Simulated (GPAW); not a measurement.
**Energy-loss spectra of BaTiO3 at finite momentum**

Aim: the loss function of BaTiO3 against energy and momentum transfer, as electron energy-loss or inelastic X-ray scattering sees it.

Calculated with GPAW 26.7.0; DFT, PBE, plane-wave PAW (GPAW data sets), scalar-relativistic, RPA, finite momentum transfer.

### 1. The starting structure

The structure is tetragonal, space group P4/mmm (No. 123). The conventional cell has a = 4.000 Å, b = 4.000 Å, c = 4.018 Å, α = 90.00°, β = 90.00°, γ = 90.00°. Nearest to Ba lie 12 O at 2.83 Å. Ti has 6 O at 2.00 to 2.01 Å nearest. Nearest to O lie 2 Ti at 2.00 Å and 4 Ba at 2.83 Å. O has 2 Ti at 2.01 Å and 4 Ba at 2.83 Å nearest. Farther neighbours and most contacts between anions are not listed.

Structure file:

```cif
data_structure
_symmetry_space_group_name_H-M 'P4/mmm'
_symmetry_Int_Tables_number 123
_cell_length_a 3.9998
_cell_length_b 3.9998
_cell_length_c 4.0180
_cell_angle_alpha 90.000
_cell_angle_beta 90.000
_cell_angle_gamma 90.000
_cell_volume 64.28
loop_
_atom_site_label
_atom_site_type_symbol
_atom_site_symmetry_multiplicity
_atom_site_Wyckoff_symbol
_atom_site_fract_x
_atom_site_fract_y
_atom_site_fract_z
_atom_site_occupancy
Ba1 Ba 1 a 0.00000 0.00000 0.00000 1
Ti1 Ti 1 d 0.50000 0.50000 0.50000 1
O1 O 2 e 0.00000 0.50000 0.50000 1
O2 O 1 c 0.50000 0.50000 0.00000 1
```

### 2. Ground state

First the ground state: is it a metal or has it a gap?

This step: DFT, PBE, plane-wave PAW (GPAW data sets), scalar-relativistic, ground state (GPAW 26.7.0).

gs.py reads:

```python
from ase import Atoms
from ase.dft.bandgap import bandgap
from gpaw import GPAW, PW, FermiDirac

atoms = Atoms(['Ba', 'Ti', 'O', 'O', 'O'],
              cell=[[3.999800000000, 0.000000000000, 0.000000000000],
                    [0.000000000000, 3.999800000000, 0.000000000000],
                    [0.000000000000, 0.000000000000, 4.018000000000]],
              scaled_positions=[[0.000000000000, 0.000000000000, 0.000000000000],
                                [0.500000000000, 0.500000000000, 0.500000000000],
                                [0.000000000000, 0.500000000000, 0.500000000000],
                                [0.500000000000, 0.000000000000, 0.500000000000],
                                [0.500000000000, 0.500000000000, 0.000000000000]],
              pbc=[True, True, True])
atoms.calc = GPAW(mode=PW(500), xc='PBE', kpts={'size': (6, 6, 6), 'gamma': True},
                  occupations=FermiDirac(0.05), maxiter=150, txt='gs.txt')
print('energy (eV)', atoms.get_potential_energy())
print('Fermi level (eV)', atoms.calc.get_fermi_level())
print('valence electrons', atoms.calc.get_number_of_electrons())
print('gap (eV)', bandgap(atoms.calc, output=None)[0])
print('direct gap (eV)', bandgap(atoms.calc, direct=True, output=None)[0])
atoms.calc.write('gs.gpw')
```

Launch:

```
OMP_NUM_THREADS=1 python gs.py
```

Numbers of over 12 decimals in the logs are rounded to 6 here.

The log of the run:

```text
__  _  _
 | _ |_)|_||  |
 |__||  | ||/\| - 26.7.0

Versions:
  Python: 3.12.14
  ASE:    3.29.0
  Numpy:  2.5.5
  Scipy:  1.18.1
  Libxc:  7.0.0

Input parameters:
  mode=PW(ecut=500.0),
  kpts=MonkhorstPack(size=(6, 6, 6), gamma=True),
  maxiter=150,
  occupations=Occupations(name='fermi-dirac', width=0.05, fixmagmom=False),
  xc=XC(name='PBE')

Diagonalizing LCAO Hamiltonian
Converting LCAO to pw mode
   .---------.
[...]
|         26 |        12.751 |     0.000 |
|         27 |        15.022 |     0.000 |

Gap: 1.771 eV
Transition (v -> c):
  (s=0, k=39, n=19, [0.50, 0.50, 0.50]) -> (s=0, k=0, n=20, [0.00, 0.00, 0.00])
Direct/indirect transitions are different
Direct gap: 1.912 eV
Transition at: (s=0, k=0, n=19, [0.00, 0.00, 0.00])

--- standard output ---
energy (eV) -38.183960
Fermi level (eV) 8.554805
valence electrons 40.0
gap (eV) 1.770847
direct gap (eV) 1.912032
[key lines of the parts left out:]
Converged in 11 steps
Free energy:     -38.183960
dipole moment: (-35.454957, -35.454957, -35.616695)  # |e|*Ang
```

The job ended after 46 s (1 thread of Arm Neoverse V1, shared host; peak memory 0.2 GiB).

Numbers from this step:

```
energy                 : -38.18 eV
Fermi energy           : 8.555 eV
gap on the k-mesh      : 1.771 eV
direct gap on the mesh : 1.912 eV
electrons              : 40
```

There is a gap, 1.77 eV on this mesh (points off the mesh can give less).

### 3. Bands for the response

The response needs many more empty bands than the density does.

This step: DFT, PBE, plane-wave PAW (GPAW data sets), scalar-relativistic, bands at fixed density (GPAW 26.7.0).

nscf.py reads:

```python
from ase.dft.bandgap import bandgap
from gpaw import GPAW, FermiDirac

calc = GPAW('gs.gpw').fixed_density(kpts={'size': (8, 8, 8), 'gamma': True}, nbands=49, convergence={'bands': 43},
                                    occupations=FermiDirac(0.001), txt='nscf.txt')
print('gap (eV)', bandgap(calc, output=None)[0])
print('direct gap (eV)', bandgap(calc, direct=True, output=None)[0])
print('top band over the Fermi level (eV)', min(calc.get_eigenvalues(kpt=k)[42] for k in range(len(calc.get_ibz_k_points()))) - calc.get_fermi_level())
calc.write('full.gpw', mode='all')
```

Launch:

```
OMP_NUM_THREADS=1 python nscf.py
```

The log of the run:

```text
Diagonalizing LCAO Hamiltonian
Converting LCAO to pw mode
convergence criteria:
- Maximum integral of absolute [eigenst]ate change: 4e-08 eV^2 / valence electron
maximum number of iterations: 150

SCF iterations
|iter     |      energy | eigst |  dens |
|iter:   1||             | +3.02 |       |
|iter:   2||             | +1.84 |       |
|iter:   3||             | +0.84 |       |
[...]
|iter:   9||             | -6.26 |       |
|iter:  10||             | -7.29 |       |
|iter:  11||             | -7.91c|       |
SCF steps: 11
  __  _  _
 | _ |_)|_||  |
 |__||  | ||/\| - 26.7.0

Versions:
  Python: 3.12.14
  ASE:    3.29.0
  Numpy:  2.5.5
  Scipy:  1.18.1
  Libxc:  7.0.0

Input parameters:
  mode=PW(ecut=500.0),
  convergence={'bands': 43},
  gpts=array([21, 21, 21]),
  kpts=MonkhorstPack(size=(8, 8, 8), gamma=True),
  maxiter=150,
  nbands=49,
  occupations=Occupations(name='fermi-dirac', width=0.001, fixmagmom=False),
  parallel={},
  xc=XC(name='PBE')

--- standard output ---
gap (eV) 1.770847
direct gap (eV) 1.912032
top band over the Fermi level (eV) 20.061620
```

Run time: 2.1 min. Hardware: 1 thread; peak memory 0.25 GiB.

### 4. Loss at finite momentum

The inverse dielectric function at finite momentum is what electrons and inelastic X-rays measure.

This step: DFT, PBE, plane-wave PAW (GPAW data sets), scalar-relativistic, RPA, finite momentum transfer (GPAW 26.7.0).

eels.py reads:

```python
import numpy as np
from gpaw.response.df import DielectricFunction

df = DielectricFunction('full.gpw', frequencies={'type': 'nonlinear', 'domega0': 0.03, 'omega2': 8},
                        ecut=60,
                        eta=0.2,
                        nbands=43,
                        txt='df.txt')
for i, q_c in enumerate([[0.1250000000, 0.0000000000, 0.0000000000], [0.2500000000, 0.0000000000, 0.0000000000], [0.5000000000, 0.0000000000, 0.0000000000]]):
    df.get_eels_spectrum(xc='RPA', q_c=np.array(q_c), filename=f'eels_{i}.csv')
```

Launch:

```
OMP_NUM_THREADS=1 python eels.py
```

The log of the run:

```text
Using integrator: PointIntegrator
NonLinearFrequencyDescriptor(from 0.000 to 80.325 eV, 520 points)
Nonperiodic BCs:  [False False False]
Using integrator: PointIntegrator
NonLinearFrequencyDescriptor(from 0.000 to 80.325 eV, 520 points)
Nonperiodic BCs:  [False False False]

Calculating chi0 body with:
    Ground state adapter containing:
    Number of spins: 1
    Number of kpoints: 512
    Number of irreducible kpoints: 75
    Number of completely occupied states: 20
    Number of partially occupied states: 20

    Linear response parametrization:
    q_c: [0.125, 0.0, 0.0]
    Number of frequency points: 520
    Planewave cutoff: 60.0
    Number of bands: 43
    Number of planewaves: 77
    Broadening (eta): 0.2

Integrating chi0 body.

Symmetries of q_c:
    Direct symmetries (Uq -> q): 4
    Indirect symmetries (TUq -> q): 0
In total 4 allowed symmetries.

200 groups of equivalent kpoints. 60.9375% reduction.

Integral kind: spectral function
```

Run time: 66 s. Hardware: 1 thread; peak memory 0.44 GiB.

Numbers from this step:

* centre of weight of the strongest loss peak in the window: 13.13 eV

The loss function −Im 1/ε(q,E) has structure finer than the step of the table below, so its rows give means over 0.5 eV, whole bins alone (the curve runs from 0 to 20.1 eV). Peaks (eV: height): q = 0.20 Å⁻¹ 13.25: 1.01; q = 0.39 Å⁻¹ 13.08: 0.913, 18.85: 0.471; q = 0.79 Å⁻¹ 12.75: 0.739, 18.97: 0.426.

The momentum lies along (1.00, 0.00, 0.00); shown as far as the bands summed reach, 20 eV. Table of loss function −Im 1/ε(q,E) by energy loss; means over each step:

| energy loss (eV) | q = 0.20 Å⁻¹ | q = 0.39 Å⁻¹ | q = 0.79 Å⁻¹ |
| --- | --- | --- | --- |
| 0.5 | 0.00124 | 0.00109 | 8.2e-4 |
| 1.0 | 0.00270 | 0.00233 | 0.00172 |
| 1.5 | 0.00493 | 0.00400 | 0.00283 |
| 2.0 | 0.0112 | 0.00727 | 0.00445 |
| 2.5 | 0.0248 | 0.0165 | 0.00757 |
| 3.0 | 0.0428 | 0.0340 | 0.0181 |
| 3.5 | 0.0644 | 0.0632 | 0.0505 |
| 4.0 | 0.100 | 0.117 | 0.0928 |
| 4.5 | 0.148 | 0.153 | 0.106 |
| 5.0 | 0.182 | 0.163 | 0.128 |
| 5.5 | 0.186 | 0.161 | 0.127 |
| 6.0 | 0.134 | 0.124 | 0.118 |
| 6.5 | 0.119 | 0.0834 | 0.0958 |
| 7.0 | 0.150 | 0.0879 | 0.0855 |
| 7.5 | 0.172 | 0.113 | 0.0825 |
| 8.0 | 0.160 | 0.137 | 0.0847 |
| 8.5 | 0.187 | 0.160 | 0.0939 |
| 9.0 | 0.222 | 0.183 | 0.112 |
| 9.5 | 0.241 | 0.221 | 0.142 |
| 10.0 | 0.263 | 0.254 | 0.170 |
| 10.5 | 0.297 | 0.299 | 0.248 |
| 11.0 | 0.363 | 0.350 | 0.300 |
| 11.5 | 0.394 | 0.375 | 0.289 |
| 12.0 | 0.527 | 0.507 | 0.389 |
| 12.5 | 0.755 | 0.768 | 0.648 |
| 13.0 | 0.967 | 0.907 | 0.724 |
| 13.5 | 0.897 | 0.838 | 0.674 |
| 14.0 | 0.626 | 0.621 | 0.548 |
| 14.5 | 0.471 | 0.449 | 0.426 |
| 15.0 | 0.417 | 0.402 | 0.309 |
| 15.5 | 0.438 | 0.416 | 0.288 |
| 16.0 | 0.408 | 0.416 | 0.327 |
| 16.5 | 0.382 | 0.389 | 0.341 |
| 17.0 | 0.372 | 0.342 | 0.292 |
| 17.5 | 0.370 | 0.320 | 0.247 |
| 18.0 | 0.387 | 0.366 | 0.292 |
| 18.5 | 0.433 | 0.430 | 0.366 |
| 19.0 | 0.431 | 0.453 | 0.416 |
| 19.5 | 0.381 | 0.377 | 0.368 |

### 5. What came out

- centre of weight of the strongest loss peak in the window (loss at finite momentum, q = 0.20 per Å): 13.1 eV

In words: At q = 0.20 Å⁻¹ the loss function has distinct maxima near 5.2 eV, 13.2 eV and 18.8 eV. Loss at finite momentum: the centre of weight of the main loss peak, taken over the points above half height, moves from 13.1 eV at q = 0.20 Å⁻¹ to 13.2 eV at 0.79 Å⁻¹. Heights and fine structure depend on the k-mesh and the broadening typed. Spin-orbit coupling is left out although heavy atoms are present. The window ends at 20 eV, and stronger loss can lie above it. Excitons are missing, and the PBE gap sets the onset of loss too low as a rule.

[Machine, clock and banner lines and Python warnings are left out of the logs.]

[Logs are printed without paths, hosts, clocks, repeated set-up lines and the standing remarks that a program may print on its own settings, such as how far it seeks lower states.]

[Hosts, paths, dates, database ids (printed as entryN), source tags and the programs' standing remarks are cut or masked in the printed files.]
